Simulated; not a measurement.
# Hf (Hafnium): the spin part of the Knight shift

Aim: the contact shift that conduction electrons give to the nuclei of Hf (Hafnium), and how far it is converged.

Main program and level: unnamed code; DFT, PBE, plane-wave PAW, default files (PAW set soft_2), collinear spin, scalar-relativistic.

## 1. Set-up

It takes space group P6_3/mmc (No. 194, hexagonal). Conventional cell: a = 3.197 Å, b = 3.197 Å, c = 5.058 Å, α = 90.00°, β = 90.00°, γ = 120.00°. Nearest to Hf lie 12 Hf at 3.13 to 3.20 Å.

The cell is an entry of the Crystallography Open Database; it need not be the form that is stable at ambient conditions.

## 2. The crystal in a Zeeman field

A field acting on the spins alone polarises the electrons at the Fermi level, and through exchange the cores. The spin density that this leaves at a nucleus gives the contact field (2μ₀/3) μB ρ_s, and its ratio to B is the isotropic contact shift K; the spin-dipolar anisotropy is not included. The field, 400 T, is far above laboratory fields so that the moment stands clear of numerical noise; it splits the spins by 46 meV, against a smearing of 50 meV. The net moment comes from states near the Fermi level, so the mesh must be dense.

File input.yaml:

```yaml
crystal:
  lattice:
    - [3.1967, 0.0, 0.0]
    - [-1.59835, 2.7684234083, 0.0]
    - [0.0, 0.0, 5.0578]
  atoms:
    - { symbol: Hf, position: [0.6666666667, 0.3333333333, 0.75] }
    - { symbol: Hf, position: [0.3333333333, 0.6666666667, 0.25] }
kpoints:
  mp_grid: { grid: [19, 19, 11] }
scf:
  lower_state_search: "off"
  occupations: { method: fermi_dirac, width: 0.05 }
  convergence: { dr2_threshold: 1.0e-10 }
hamiltonian:
  xc: pbe
output:
  efg: { contact_densities: true, quadrupole_moments_barn: { Hf: 3.365 } }
  forces: true
  dos: { de: 0.02 }
  write_density: true
  write_potential: true
  elf: true
  volumetric_format: npy
magnetization:
  spin_polarized: true
  magnetic_field: 400
```

Command:

```console
$ dft run input.yaml --threads 2 --pin off --max-ram 4096MiB --backend cpu --events-out ev --progress --plain --runs-dir out
```

Numbers of over 12 decimals in the logs are rounded to 6 here.

Output:

```text
[a pick of lines, long numbers rounded; other set-up, energy and force rows are left out]
Functional definition: PBE
Basis set: ecut = 420 eV, 881 PW (Γ), exchange–correlation on 48×48×72 points (8 copies of the dense FFT grid, shifted against one another)
Symmetry: 24 space group operations
k-points: 240 of 3971
SCF iter   1: F=—  HF=-31440.008027 eV  |F-HF|=—  |Δ(HF+E_count)|=         —  Δρ=4.80e-2 (↑4.27e-2 ↓4.80e-2)  dr2=3.81e-1  dr2_m=7.72e-1  M=3.694 μB ∫|m|=3.694 μB  ethr=1.35e-3  ⟨swp⟩=1.0  Hψ=70227  notcnv=0
SCF iter   2: F=—  HF=-31442.046452 eV  |F-HF|=—  |Δ(HF+E_count)|=         —  Δρ=3.55e-2 (↑3.55e-2 ↓2.65e-2)  dr2=5.64e-1  dr2_m=2.96e-1  M=1.486 μB ∫|m|=1.486 μB  β_m=0.30  ethr=7.32e-4  ⟨swp⟩=2.8  Hψ=25327  notcnv=0
preconditioner: auto → Kerker (q_TF=auto, 2.797 Å⁻¹)  [metal: Δε(μ)=0.003 eV  Ē_g=17.045 eV  σ=0.050 eV  W_gap=0.02  n_scr=22 (ndim 8)  ℏωp=38.5 eV  f_vac=0.000  D(μ)=3.15/eV (n_scr^D=34)]
SCF iter   3: F=—  HF=-31442.268805 eV  |F-HF|=—  |Δ(HF+E_count)|=   2.22e-1  Δρ=2.97e-2 (↑2.97e-2 ↓2.33e-2)  dr2=3.83e-1  dr2_m=2.21e-1  M=1.071 μB ∫|m|=1.071 μB  β_m=0.30  ethr=7.32e-4  ⟨swp⟩=2.5  Hψ=23137  notcnv=0  defer=158
SCF iter   4: F=—  HF=-31442.373280 eV  |F-HF|=—  |Δ(HF+E_count)|=   1.04e-1  Δρ=2.00e-2 (↑1.98e-2 ↓2.00e-2)  dr2=1.10e-2  dr2_m=1.58e-1  M=0.742 μB ∫|m|=0.742 μB  β_m=0.30  ethr=7.32e-4  ⟨swp⟩=2.1  Hψ=29532  notcnv=0  defer=160
SCF iter   5: F=—  HF=-31442.502539 eV  |F-HF|=—  |Δ(HF+E_count)|=   1.29e-1  Δρ=1.60e-2 (↑1.60e-2 ↓1.59e-2)  dr2=7.04e-3  dr2_m=1.02e-1  M=0.560 μB ∫|m|=0.560 μB  β_m=0.30  ethr=2.11e-5  ⟨swp⟩=2.3  Hψ=31257  notcnv=0  defer=163
SCF iter   6: F=—  HF=-31442.593287 eV  |F-HF|=—  |Δ(HF+E_count)|=   9.07e-2  Δρ=1.25e-2 (↑1.23e-2 ↓1.25e-2)  dr2=2.16e-3  dr2_m=6.22e-2  M=0.447 μB ∫|m|=0.447 μB  β_m=0.30  ethr=1.35e-5  ⟨swp⟩=2.0  Hψ=29101  notcnv=0  defer=164
SCF iter   7: F=—  HF=-31442.644134 eV  |F-HF|=—  |Δ(HF+E_count)|=   5.08e-2  Δρ=9.66e-3 (↑9.56e-3 ↓9.66e-3)  dr2=3.71e-4  dr2_m=3.78e-2  M=0.359 μB ∫|m|=0.359 μB  β_m=0.30  ethr=4.15e-6  ⟨swp⟩=2.0  Hψ=27785  notcnv=0  defer=164
SCF iter   8: F=—  HF=-31442.676048 eV  |F-HF|=—  |Δ(HF+E_count)|=   3.19e-2  Δρ=7.56e-3 (↑7.48e-3 ↓7.56e-3)  dr2=2.46e-4  dr2_m=2.31e-2  M=0.290 μB ∫|m|=0.290 μB  β_m=0.30  ethr=7.13e-7  ⟨swp⟩=2.0  Hψ=27609  notcnv=0  defer=166
SCF iter   9: F=—  HF=-31442.696611 eV  |F-HF|=—  |Δ(HF+E_count)|=   2.06e-2  Δρ=5.91e-3 (↑5.85e-3 ↓5.91e-3)  dr2=2.53e-4  dr2_m=1.41e-2  M=0.236 μB ∫|m|=0.236 μB  β_m=0.61  ethr=4.73e-7  ⟨swp⟩=2.0  Hψ=27956  notcnv=0  defer=166
SCF iter  10: F=—  HF=-31442.730348 eV  |F-HF|=—  |Δ(HF+E_count)|=   3.37e-2  Δρ=6.91e-4 (↑5.12e-4 ↓6.91e-4)  dr2=2.03e-4  dr2_m=9.46e-5  M=0.063 μB ∫|m|=0.063 μB  β_m=0.62  ethr=4.73e-7  ⟨swp⟩=3.1  Hψ=36425  notcnv=0  defer=165
SCF iter  11: F=—  HF=-31442.730429 eV  |F-HF|=—  |Δ(HF+E_count)|=         —  Δρ=4.27e-4 (↑4.10e-4 ↓4.27e-4)  dr2=2.69e-5  dr2_m=6.69e-5  M=0.034 μB ∫|m|=0.034 μB  β_m=0.62  ethr=3.90e-7  ⟨swp⟩=6.4  Hψ=47820  notcnv=0  defer=10
SCF iter  12: F=—  HF=-31442.730509 eV  |F-HF|=—  |Δ(HF+E_count)|=   7.99e-5  Δρ=2.37e-4 (↑2.26e-4 ↓2.37e-4)  dr2=1.54e-5  dr2_m=1.90e-5  M=0.039 μB ∫|m|=0.039 μB  β_m=0.72  ethr=5.17e-8  ⟨swp⟩=2.3  Hψ=29047  notcnv=0  defer=10
SCF iter  13: F=—  HF=-31442.730540 eV  |F-HF|=—  |Δ(HF+E_count)|=   3.10e-5  Δρ=1.12e-4 (↑1.12e-4 ↓1.10e-4)  dr2=3.38e-6  dr2_m=4.20e-6  M=0.043 μB ∫|m|=0.043 μB  β_m=0.76  ethr=2.97e-8  ⟨swp⟩=2.0  Hψ=27869  notcnv=0  defer=10
SCF iter  14: F=—  HF=-31442.730547 eV  |F-HF|=—  |Δ(HF+E_count)|=   7.57e-6  Δρ=1.97e-5 (↑1.87e-5 ↓1.97e-5)  dr2=3.60e-7  dr2_m=5.50e-8  M=0.046 μB ∫|m|=0.046 μB  β_m=0.88  ethr=6.49e-9  ⟨swp⟩=2.6  Hψ=31767  notcnv=0  defer=10
SCF iter  15: F=—  HF=-31442.730547 eV  |F-HF|=—  |Δ(HF+E_count)|=   7.22e-8  Δρ=3.91e-6 (↑3.91e-6 ↓2.74e-6)  dr2=2.36e-8  dr2_m=9.53e-10  M=0.046 μB ∫|m|=0.046 μB  β_m=0.94  ethr=6.92e-10  ⟨swp⟩=2.0  Hψ=24041  notcnv=0  defer=10
SCF iter  16: F=—  HF=-31442.730547 eV  |F-HF|=—  |Δ(HF+E_count)|=   3.56e-9  Δρ=1.25e-6 (↑1.25e-6 ↓8.97e-7)  dr2=2.61e-9  dr2_m=8.19e-11  M=0.046 μB ∫|m|=0.046 μB  β_m=0.97  ethr=4.53e-11  ⟨swp⟩=2.0  Hψ=27890  notcnv=0  defer=10
SCF iter  17: F=—  HF=-31442.730547 eV  |F-HF|=—  |Δ(HF+E_count)|=   1.36e-9  Δρ=2.65e-7 (↑2.65e-7 ↓2.56e-7)  dr2=1.13e-10  dr2_m=5.70e-12  M=0.046 μB ∫|m|=0.046 μB  β_m=0.98  ethr=5.01e-12  ⟨swp⟩=2.0  Hψ=24088  notcnv=0  defer=10
SCF iter  18: F=-31442.730547 eV  HF=-31442.730547 eV  |F-HF|=3.64e-12  |Δ(HF+E_count)|=  1.46e-11  Δρ=6.21e-8 (↑5.83e-8 ↓6.21e-8)  dr2=3.96e-12  dr2_m=5.68e-13  M=0.046 μB ∫|m|=0.046 μB  β_m=0.99  ethr=1.00e-12  ⟨swp⟩=6.3  Hψ=74778  notcnv=0
SCF iter  19: F=-31442.730547 eV  HF=-31442.730547 eV  |F-HF|=7.28e-12  |Δ(HF+E_count)|=  7.28e-12  Δρ=1.43e-8 (↑1.22e-8 ↓1.43e-8)  dr2=1.68e-13  dr2_m=3.17e-14  M=0.046 μB ∫|m|=0.046 μB  ethr=1.00e-12  ⟨swp⟩=4.6  Hψ=67055  notcnv=0
SCF converged after 19 iterations
Magnetization: 0.0461 μB (26.0231 up, 25.9769 down)
Absolute magnetization: 0.0462 μB (∫|ρ↑−ρ↓|, with the PAW one-centre terms)
Per-site moments (μB) at R_I (Å): [(0.014230, 1.291437), (0.014230, 1.291437)]
Free energy (F): -31442.730547 eV
Fermi energy:    19.898595 eV
--- Forces (eV/Å), atoms counted from 1 ---
--- PAW observables at the nuclei: V_zz in 10²¹ V/m², potentials from the cell's mean, atoms counted from 1 ---
  atom   1  Hf V_zz =    +9.057412   η = 0.0000   by run symmetry: allowed   C_q = +736.9594 MHz
            electrostatic potential = -14183.512255 V   contact ρ = 7528685.708992 e/Å³   contact ρ_s (e/Å³): all electrons -0.002084, valence -0.002234
  atom   2  Hf V_zz =    +9.057412   η = 0.0000   by run symmetry: allowed   C_q = +736.9594 MHz
            electrostatic potential = -14183.512255 V   contact ρ = 7528685.708992 e/Å³   contact ρ_s (e/Å³): all electrons -0.002084, valence -0.002234
--- Band table (eV; the first three rows and the last of 480) ---
  k-point 0 ↑: bands = ["-42.0430", "-41.9718", "-11.1879", "-10.4451", "-10.4451", "-10.3188", "-10.3168", "-10.3168", "7.9905", "8.0253", "8.0256", "8.0256", "8.0266", "8.0266", "8.0323", "8.0379", "8.0379", "8.0455", "8.0647", "8.0647", "8.1069", "8.1105", "12.4884", "16.1538", "20.4978", "21.0399", "21.0399", "21.3189", "21.8619", "21.8619", "22.5013", "22.5013"]
  k-point 1 ↑: bands = ["-42.0416", "-41.9732", "-11.1714", "-10.4426", "-10.4426", "-10.3377", "-10.3194", "-10.3194", "7.9907", "8.0189", "8.0189", "8.0262", "8.0301", "8.0345", "8.0345", "8.0353", "8.0353", "8.0463", "8.0664", "8.0664", "8.1070", "8.1104", "12.5648", "16.1151", "20.3852", "20.9919", "20.9919", "21.2512", "21.7967", "21.7967", "22.6313", "22.6313"]
  k-point 2 ↑: bands = ["-42.0374", "-41.9775", "-11.1231", "-10.4350", "-10.4350", "-10.3925", "-10.3271", "-10.3271", "7.9916", "8.0132", "8.0132", "8.0251", "8.0288", "8.0294", "8.0294", "8.0433", "8.0433", "8.0475", "8.0696", "8.0696", "8.1072", "8.1102", "12.7897", "15.9806", "20.1289", "20.8971", "20.8971", "21.0598", "21.6265", "21.6265", "22.9668", "22.9668"]
  k-point 239 ↓: bands = ["-41.9160", "-41.9154", "-10.9324", "-10.9289", "-10.7324", "-10.6938", "-10.4067", "-10.4009", "8.0662", "8.0715", "8.0726", "8.0738", "8.0826", "8.0836", "8.0891", "8.0920", "8.0922", "8.0931", "8.0954", "8.0970", "8.1363", "8.1364", "18.0174", "18.0319", "18.5986", "18.6066", "19.6984", "19.7578", "22.2603", "22.6429", "25.0138", "25.0855"]
```

Wall time 75 s (2 threads of Arm Neoverse N1, shared host); peak memory 0.73 GiB.

The moment is 0.0461 μB a cell, a spin susceptibility of 32.2 × 10⁻⁶ emu per mole of atoms. With 7.769 T for 1 e/Å³:

```csv
site,nucleus,contact shift (ppm),from valence states,rest (mostly cores)
Hf,177Hf,-40,-43,2.9
```

The split depends on the files: semicore shells that they treat as valence count in the first part.

## 3. Is the response linear?

The shift is a ratio that holds only while the moment grows in step with the field, so the field is doubled.

Edit input.yaml of step 2 so:

```diff
@@ -19,9 +19,4 @@
   forces: true
-  dos: { de: 0.02 }
-  write_density: true
-  write_potential: true
-  elf: true
-  volumetric_format: npy
 magnetization:
   spin_polarized: true
-  magnetic_field: 400
+  magnetic_field: 800
```

Output:

```text
[a pick of lines, long numbers rounded; other set-up, energy and force rows are left out]
[...]
Basis set: ecut = 420 eV, 881 PW (Γ), exchange–correlation on 48×48×72 points (8 copies of the dense FFT grid, shifted against one another)
[... 1 set-up line as in the run before ...]
k-points: 240 of 3971
[...]
SCF converged after 18 iterations
Magnetization: 0.0928 μB (26.0464 up, 25.9536 down)
Absolute magnetization: 0.0930 μB (∫|ρ↑−ρ↓|, with the PAW one-centre terms)
Per-site moments (μB) at R_I (Å): [(0.028622, 1.291437), (0.028622, 1.291437)]
Free energy (F): -31442.732154 eV
Fermi energy:    19.897992 eV
--- Forces (eV/Å), atoms counted from 1 ---
[...]
atom   1  Hf V_zz =    +9.068577   η = 0.0000   by run symmetry: allowed   C_q = +737.8679 MHz
[...]
atom   2  Hf V_zz =    +9.068577   η = 0.0000   by run symmetry: allowed   C_q = +737.8679 MHz
[...]
```

Run time: 67 s. Hardware: 2 threads; peak memory 0.73 GiB; 2.1 min of CPU time.

The moment goes from 0.0461 to 0.0928 μB, a factor of 2.01, and the shift of Hf from -40 to -76 ppm. The response is not linear at these fields: Hf moves by -35 ppm, so the values depend on the field used.

## 4. Other settings

Each row names what differs in the settings from the first run, the PAW files staying the same unless named (PBE, default files (PAW set soft_2), mesh 19×19×11, fermi dirac smearing of 0.05 eV, cutoff 420 eV, 400 T). Shifts in ppm; times on 2 threads of Arm Neoverse N1, shared host.

```csv
run,time,χ_s (10⁻⁶ emu/mol),Hf
first run,75 s,32.2,-40
mesh 24×24×13,2 min,30.5,-272
gaussian 0.05 eV,65 s,30.0,317
"r2SCAN, cutoff 500 eV",2.9 min,29.0,460
100 T,68 s,32.1,-27
fermi dirac 0.15 eV,74 s,41.1,-329
```

## 5. Summary of results

```yaml
177hf_contact_shift: -40 ppm
spin_susceptibility: 32.2 × 10⁻⁶ emu per mole of atoms
```

**Reading.** The spin part of the Knight shift is -40 ppm on Hf in the first run. Another form of smearing at the same width (gaussian) changes the shift of Hf by +357 ppm; it is narrower in effect than Fermi-Dirac smearing, so mesh noise enters. Widening the smearing to 0.15 eV changes the shift of Hf by -289 ppm. The finer mesh 24×24×13 changes the shift of Hf by -232 ppm; at least one site moves by over 5 %, so the first run is not converged in the mesh. Another functional changes the shift of Hf by +501 ppm (r2SCAN, with its higher cutoff). Over the rows of this table on the first cell the shift spans -329 to 460 ppm on Hf. On Hf the runs differ even in sign. 1 further run of this session (failed, refused or on trial settings) is not shown. The orbital shift is left out; on d- and f-block metals such as Hf it can be large. Spin-orbit coupling is missing.

[Logs are printed without paths, hosts, clocks, repeated set-up lines and the standing remarks that a program may print on its own settings, such as how far it seeks lower states.]

[Hosts, paths, dates, database ids (printed as entryN), source tags and the programs' standing remarks are cut or masked in the printed files.]
